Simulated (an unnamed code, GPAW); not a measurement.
**Second-order optical response of TePtS (model structure)**

Aim: the second-order susceptibility of TePtS (model structure), which has no centre of inversion. The cell was made here by substitution or stacking, whether or not such a phase is known. The cell is first relaxed with the unnamed code.

Method: DFT, revPBE, plane-wave PAW (GPAW data sets), scalar-relativistic, independent-particle second-harmonic generation, in GPAW 26.7.0.

This is a report of a sequence of runs, with most program output left out.

## 1. Starting point

The cell holds 3 atoms: 1 Pt, 1 Te and 1 S. Cell: a = 3.774 Å, b = 3.774 Å, c = 28.936 Å, α = 90.0°, β = 90.0°, γ = 120.0°. All Se replaced by S in a single layer of TePtSe. Vacuum lies along c. The height across the vacuum is the one that the program set for its solve, not the one typed.

Coordinates:

```cif
data_structure
_symmetry_space_group_name_H-M 'P 1'
_symmetry_Int_Tables_number 1
_cell_length_a 3.7738
_cell_length_b 3.7738
_cell_length_c 28.9358
_cell_angle_alpha 90.000
_cell_angle_beta 90.000
_cell_angle_gamma 120.000
_cell_volume 356.88
loop_
_atom_site_label
_atom_site_type_symbol
_atom_site_fract_x
_atom_site_fract_y
_atom_site_fract_z
_atom_site_occupancy
Pt1 Pt 0.33333 0.66667 0.32443 1
Te2 Te 0.00000 0.00000 0.27805 1
S3 S 0.66667 0.33333 0.36679 1
```

## 2. Relaxation

Spectra hang on bond lengths, so the cell is first brought to its minimum.

This step: DFT, revPBE, plane-wave PAW, default files, scalar-relativistic, relaxation (unnamed code).

The input, input.yaml:

```yaml
crystal:
  lattice:
    - [3.7737752473, -2.9e-09, 0.0]
    - [-1.8868876212, 3.2681852338, 0.0]
    - [0.0, 0.0, 18.65900517]
  atoms:
    - { symbol: Pt, position: [0.3333333333, 0.6666666667, 0.50311653] }
    - { symbol: Te, position: [0.0, 0.0, 0.4311888] }
    - { symbol: S, position: [0.6666666667, 0.3333333333, 0.5688112] }
  periodic: [true, true, false]
kpoints:
  mp_grid: { grid: [7, 7, 1] }
scf:
  occupations: { method: fermi_dirac, width: 0.05 }
hamiltonian:
  xc: revpbe
output:
  forces: true
  stress: true
relax:
  f_tol: 0.02
  max_steps: 50
  cell: {}
```

On the command line:

```
$ dft run input.yaml --threads 1 --pin off --max-ram 4096MiB --backend cpu --events-out ev --progress --plain --runs-dir out
```

Wall time 55 s (1 thread of Arm Neoverse V1, shared host); peak memory 0.49 GiB.

With the open boundary the program solves in a cell lengthened to 28.9 Å along the normal; volumes below are of that cell.

Relaxation path:

| step | energy less that of the first step (eV) | largest force component (eV/Å) | volume (Å³) |
| --- | --- | --- | --- |
| 1 | 0.0000 | 1.4061 | 356.88 |
| 2 | 0.0174 | 1.3157 | 368.17 |
| 3 | -0.0999 | 0.3225 | 368.72 |
| 4 | -0.1038 | 0.0529 | 367.66 |
| 5 | -0.1040 | 0.0077 | 368.03 |
| 6 | -0.1040 | 0.0007 | 368.46 |
| 7* | -0.1045 | 0.0005 | 368.46 |

Relaxation steps marked * repeat the geometry before them on a plane-wave basis chosen anew for their cell, so energy and pressure can jump there. Relaxation step 2 was tried and not accepted.

The run keeps the 6 symmetry operations that it works with, so distortions that break them were not tested.

| cell as run | before | after | change |
| --- | --- | --- | --- |
| a (Å) | 3.774 | 3.835 | +1.6 % |
| b (Å) | 3.774 | 3.835 | +1.6 % |

The atoms that moved most (Å, along periodic axes as changes of fractional coordinates times the final cell, across vacuum about the mean position):

| atom | dx | dy | dz | length |
| --- | --- | --- | --- | --- |
| Te2 | 0.000 | 0.000 | -0.048 | 0.048 |
| Pt1 | 0.000 | 0.000 | 0.041 | 0.041 |
| S3 | 0.000 | 0.000 | 0.007 | 0.007 |

Final coordinates:

```
Pt Te S
1.0
     3.83455    0.00000    0.00000
    -1.91727    3.32081    0.00000
     0.00000    0.00000   28.93579
Pt Te S
1 1 1
Direct
  0.33333 0.66667 0.32586
  0.00000 0.00000 0.27640
  0.66667 0.33333 0.36702
```

The relaxation ends with a largest force component of 5.1e-4 eV/Å.

## 3. Ground state

The self-consistent density comes first; it also tells whether there is a gap, which decides the occupations and the need for a Drude term.

This step: DFT, revPBE, plane-wave PAW (GPAW data sets), scalar-relativistic, ground state (GPAW 26.7.0).

The cell differs from the one that the last finished run ended in (c 28.936 → 18.659 Å).

The input, gs.py:

```python
from ase import Atoms
from ase.dft.bandgap import bandgap
from gpaw import GPAW, PW, FermiDirac

atoms = Atoms(['Pt', 'Te', 'S'],
              cell=[[3.834545381769, -0.000000002893, 0.000000000000],
                    [-1.917272688379, 3.320813714023, 0.000000000000],
                    [0.000000000000, 0.000000000000, 18.659005170000]],
              scaled_positions=[[0.333333333333, 0.666666666667, 0.506434277800],
                                [1.000000000000, 1.000000000000, 0.429733295500],
                                [0.666666666667, 0.333333333333, 0.570266704500]],
              pbc=[True, True, False])
atoms.calc = GPAW(mode=PW(400), xc='revPBE', kpts={'size': (7, 7, 1), 'gamma': True},
                  occupations=FermiDirac(0.05), maxiter=150, txt='gs.txt')
print('energy (eV)', atoms.get_potential_energy())
print('Fermi level (eV)', atoms.calc.get_fermi_level())
print('valence electrons', atoms.calc.get_number_of_electrons())
print('gap (eV)', bandgap(atoms.calc, output=None)[0])
print('direct gap (eV)', bandgap(atoms.calc, direct=True, output=None)[0])
atoms.calc.write('gs.gpw')
```

On the command line:

```
$ OMP_NUM_THREADS=1 python gs.py
```

Numbers from this step:

- energy: -13.49 eV
- Fermi energy: -1.463 eV
- gap on the k-mesh: 0.9909 eV
- direct gap on the mesh: 1.401 eV
- electrons: 28

There is a gap, 0.99 eV on this mesh (points off the mesh can give less).

## 4. Momentum matrix elements

First the matrix elements, on the mesh without point-group folding.

This step: DFT, revPBE, plane-wave PAW (GPAW data sets), scalar-relativistic, bands at fixed density, momentum matrix elements (GPAW 26.7.0).

The input, nlo.py:

```python
from ase.dft.bandgap import bandgap
from gpaw import GPAW, FermiDirac
from gpaw.nlopt.matrixel import make_nlodata

calc = GPAW('gs.gpw').fixed_density(kpts={'size': (18, 18, 1), 'gamma': True}, nbands=33, convergence={'bands': 27},
                                    occupations=FermiDirac(0.001), symmetry={'point_group': False, 'time_reversal': True}, txt='nlo.txt')
print('gap (eV)', bandgap(calc, output=None)[0])
print('direct gap (eV)', bandgap(calc, direct=True, output=None)[0])
print('top band over the Fermi level (eV)', min(calc.get_eigenvalues(kpt=k)[26] for k in range(len(calc.get_ibz_k_points()))) - calc.get_fermi_level())
calc.write('nlo.gpw', mode='all')
make_nlodata('nlo.gpw', ni=0, nf=27).write('mml.npz')
```

On the command line:

```
$ OMP_NUM_THREADS=1 python nlo.py
```

This step gave:

```
direct gap on the mesh : 1.216 eV
```

## 5. Second-harmonic generation

The second-order response, which needs sums over three bands.

This step: DFT, revPBE, plane-wave PAW (GPAW data sets), scalar-relativistic, independent-particle second-harmonic generation (GPAW 26.7.0).

The input, shg.py:

```python
import numpy as np
from gpaw.mpi import world
from gpaw.nlopt.basic import NLOData
from gpaw.nlopt.shg import get_shg

nlodata = NLOData.load('mml.npz', comm=world)
w = np.linspace(0.05, 6, 121)
for pol in ['xxy', 'xxz', 'zxx', 'zzz']:
    x = get_shg(nlodata, freqs=w, eta=0.1, pol=pol, eshift=0, gauge='lg', out_name=f'shg_{pol}.npy')
    np.savetxt(f'shg_{pol}.txt', np.c_[w, x[1].real * 1e12, x[1].imag * 1e12], fmt='%.5g', header='eV, Re and Im chi(2) in pm/V')
```

On the command line:

```
$ OMP_NUM_THREADS=1 python shg.py
```

Numbers from this step:

```
largest chi(2) component at low energy : 160.0 nm pm/V
largest chi(2) at a resonance          : 909.5 nm pm/V
```

Sum at mesh points, not converged in k. |χ(2)(−2ω;ω,ω)| against pump photon energy; values in nm pm/V:

| pump photon energy (eV) | xxy | xxz | zxx | zzz |
| --- | --- | --- | --- | --- |
| 0.25 | 178 | 156 | 179 | 12.6 |
| 0.50 | 318 | 280 | 270 | 20.3 |
| 0.75 | 770 | 452 | 468 | 41.3 |
| 1.00 | 446 | 354 | 866 | 85.4 |
| 1.25 | 270 | 398 | 805 | 58.1 |
| 1.50 | 252 | 334 | 217 | 37.1 |
| 1.75 | 286 | 181 | 292 | 62.7 |
| 2.00 | 142 | 187 | 193 | 52.3 |
| 2.25 | 363 | 214 | 183 | 33.8 |
| 2.50 | 284 | 120 | 316 | 57.0 |
| 2.75 | 489 | 286 | 295 | 96.4 |
| 3.00 | 333 | 152 | 120 | 133 |
| 3.25 | 136 | 105 | 16.6 | 134 |
| 3.50 | 116 | 117 | 68.4 | 98.4 |
| 3.75 | 86.6 | 16.0 | 106 | 79.5 |
| 4.00 | 61.9 | 35.6 | 62.0 | 30.9 |
| 4.25 | 39.3 | 31.4 | 81.3 | 22.7 |
| 4.50 | 31.4 | 40.9 | 37.7 | 13.1 |
| 4.75 | 8.18 | 38.6 | 4.05 | 49.8 |
| 5.00 | 8.37 | 31.4 | 53.0 | 89.1 |
| 5.25 | 8.08 | 19.4 | 56.5 | 47.6 |
| 5.50 | 6.74 | 28.9 | 56.7 | 80.2 |
| 5.75 | 6.25 | 13.4 | 43.1 | 40.8 |
| 6.00 | 7.41 | 21.4 | 16.5 | 28.7 |

## 6. Shift current

The shift current is the intrinsic part of the bulk photovoltaic effect.

This step: DFT, revPBE, plane-wave PAW (GPAW data sets), scalar-relativistic, independent-particle shift current (GPAW 26.7.0).

The input, shift.py:

```python
import numpy as np
from gpaw.mpi import world
from gpaw.nlopt.basic import NLOData
from gpaw.nlopt.shift import get_shift

nlodata = NLOData.load('mml.npz', comm=world)
w = np.linspace(0.0, 8, 121)
for pol in ['xxy', 'xxz', 'zxx', 'zzz']:
    x = get_shift(nlodata, freqs=w, eta=0.1, pol=pol, eshift=0, Etol=0.01, out_name=f'shift_{pol}.npy')
    np.savetxt(f'shift_{pol}.txt', np.c_[w, x[1].real * 1e6], fmt='%.5g', header='eV, sigma in uA/V^2')
```

On the command line:

```
$ OMP_NUM_THREADS=1 python shift.py
```

This step gave:

* largest shift conductivity in size: 62.90 nm uA/V²

Sum at mesh points, not converged in k. The shift-current conductivity by photon energy; values in nm uA/V²:

| photon energy (eV) | xxy | xxz | zxx | zzz |
| --- | --- | --- | --- | --- |
| 0.00 | 0 | 0 | 0 | 0 |
| 0.25 | 0.400 | -0.141 | -0.205 | -0.00304 |
| 0.50 | 0.937 | -0.325 | -0.487 | -0.00667 |
| 0.75 | 1.90 | -0.643 | -1.03 | -0.0116 |
| 1.00 | 4.25 | -1.49 | -2.75 | -0.0141 |
| 1.25 | 19.4 | -5.68 | -14.4 | -0.0399 |
| 1.50 | 62.8 | -14.6 | -19.3 | -0.498 |
| 1.75 | 47.3 | -17.1 | -19.9 | -0.993 |
| 2.00 | 21.9 | -18.1 | -16.7 | -0.270 |
| 2.25 | 7.77 | -16.6 | -12.4 | 1.02 |
| 2.50 | 22.8 | -17.4 | -8.16 | 1.24 |
| 2.75 | 27.0 | -11.1 | -7.55 | -1.21 |
| 3.00 | 19.9 | -10.6 | -7.95 | 0.137 |
| 3.25 | 11.0 | -4.99 | -5.63 | 0.761 |
| 3.50 | 8.17 | 0.365 | -4.25 | 5.03 |
| 3.75 | 6.55 | 1.29 | -2.27 | 4.78 |
| 4.00 | 6.06 | 3.89 | -2.12 | 1.49 |
| 4.25 | 2.38 | 2.72 | -5.14 | -0.938 |
| 4.50 | 2.47 | 1.14 | -5.17 | -3.01 |
| 4.75 | 0.596 | -2.92 | -4.97 | -4.60 |
| 5.00 | 3.01 | -7.35 | -4.24 | -5.97 |
| 5.25 | 4.84 | -18.7 | -11.1 | -12.2 |
| 5.50 | 1.47 | -11.9 | -21.0 | -4.54 |
| 5.75 | 7.06 | -5.25 | -30.8 | 4.59 |
| 6.00 | 4.35 | -6.66 | -25.3 | -1.24 |
| 6.25 | 8.16 | -0.386 | -33.7 | 1.81 |
| 6.50 | 1.53 | 1.74 | -16.7 | -2.03 |
| 6.75 | 0.585 | 4.04 | -11.8 | -2.30 |
| 7.00 | 0.591 | 1.11 | -7.18 | -2.87 |
| 7.25 | 0.158 | 0.488 | -9.09 | -3.16 |
| 7.50 | 1.01 | -0.185 | -7.10 | -4.00 |
| 7.75 | 1.81 | -0.453 | -7.08 | -4.80 |
| 8.00 | 2.71 | -0.540 | -5.14 | -5.64 |

## 7. Scissors in SHG of 1 eV

A scissors shift moves all empty bands up rigidly, as a cheap stand-in for the quasiparticle correction.

This step: DFT, revPBE, plane-wave PAW (GPAW data sets), scalar-relativistic, independent-particle second-harmonic generation (GPAW 26.7.0).

The input, shg.py:

```python
import numpy as np
from gpaw.mpi import world
from gpaw.nlopt.basic import NLOData
from gpaw.nlopt.shg import get_shg

nlodata = NLOData.load('mml.npz', comm=world)
w = np.linspace(0.05, 6, 121)
for pol in ['xxy', 'xxz']:
    x = get_shg(nlodata, freqs=w, eta=0.05, pol=pol, eshift=1, gauge='lg', out_name=f'shg_{pol}.npy')
    np.savetxt(f'shg_{pol}.txt', np.c_[w, x[1].real * 1e12, x[1].imag * 1e12], fmt='%.5g', header='eV, Re and Im chi(2) in pm/V')
```

On the command line:

```
$ OMP_NUM_THREADS=1 python shg.py
```

Numbers from this step:

* largest chi(2) component at low energy: 51.21 nm pm/V
* largest chi(2) at a resonance: 731.1 nm pm/V

|χ(2)(−2ω;ω,ω)| against pump photon energy; values in nm pm/V:

| pump photon energy (eV) | xxy | xxz |
| --- | --- | --- |
| 0.25 | 53.4 | 53.9 |
| 0.50 | 64.6 | 63.9 |
| 0.75 | 93.5 | 89.8 |
| 1.00 | 190 | 185 |
| 1.25 | 711 | 344 |
| 1.50 | 344 | 236 |
| 1.75 | 282 | 243 |
| 2.00 | 169 | 236 |
| 2.25 | 389 | 230 |
| 2.50 | 331 | 263 |
| 2.75 | 247 | 262 |
| 3.00 | 298 | 193 |
| 3.25 | 360 | 204 |
| 3.50 | 408 | 373 |
| 3.75 | 363 | 199 |
| 4.00 | 167 | 58.8 |
| 4.25 | 107 | 63.4 |
| 4.50 | 56.2 | 68.2 |
| 4.75 | 37.9 | 69.9 |
| 5.00 | 55.2 | 77.0 |
| 5.25 | 5.85 | 58.8 |
| 5.50 | 31.9 | 29.4 |
| 5.75 | 16.1 | 25.8 |
| 6.00 | 7.36 | 46.7 |

The low-energy χ(2) xxy goes from 153 to 50.4 nm pm/V.

## 8. Results

```json
{
  "largest chi(2) component at low energy (second-harmonic generation, zxx)": "160 nm pm/V",
  "largest shift conductivity in size (shift current)": "62.9 nm uA/V²",
  "largest chi(2) component at low energy (scissors in SHG of 1 eV, xxz)": "51.2 nm pm/V"
}
```

What this shows: χ(2) at low energy, read on the largest component that both runs hold, moves in “scissors in SHG of 1 eV” (-67 %). The largest component at low energy is 160 nm pm/V; the highest resonance of the components run reaches 910 nm pm/V on the program's fine grid, a height that hangs on mesh and broadening. Heights and fine structure depend on the k-mesh and the broadening typed. These are independent-particle sums without local fields or excitons; the scissors shift is typed, and χ(2) falls as the gap grows. The scripts print values over the cell's volume; the tables give them times the cell height, 1.87 nm. Spin-orbit coupling is left out although heavy atoms are present.

[Machine, clock and banner lines and Python warnings are left out of the logs.]

[Logs are printed without paths, hosts, clocks, repeated set-up lines and the standing remarks that a program may print on its own settings, such as how far it seeks lower states.]

[Hosts, paths, dates, database ids (printed as entryN), source tags and the programs' standing remarks are cut or masked in the printed files.]
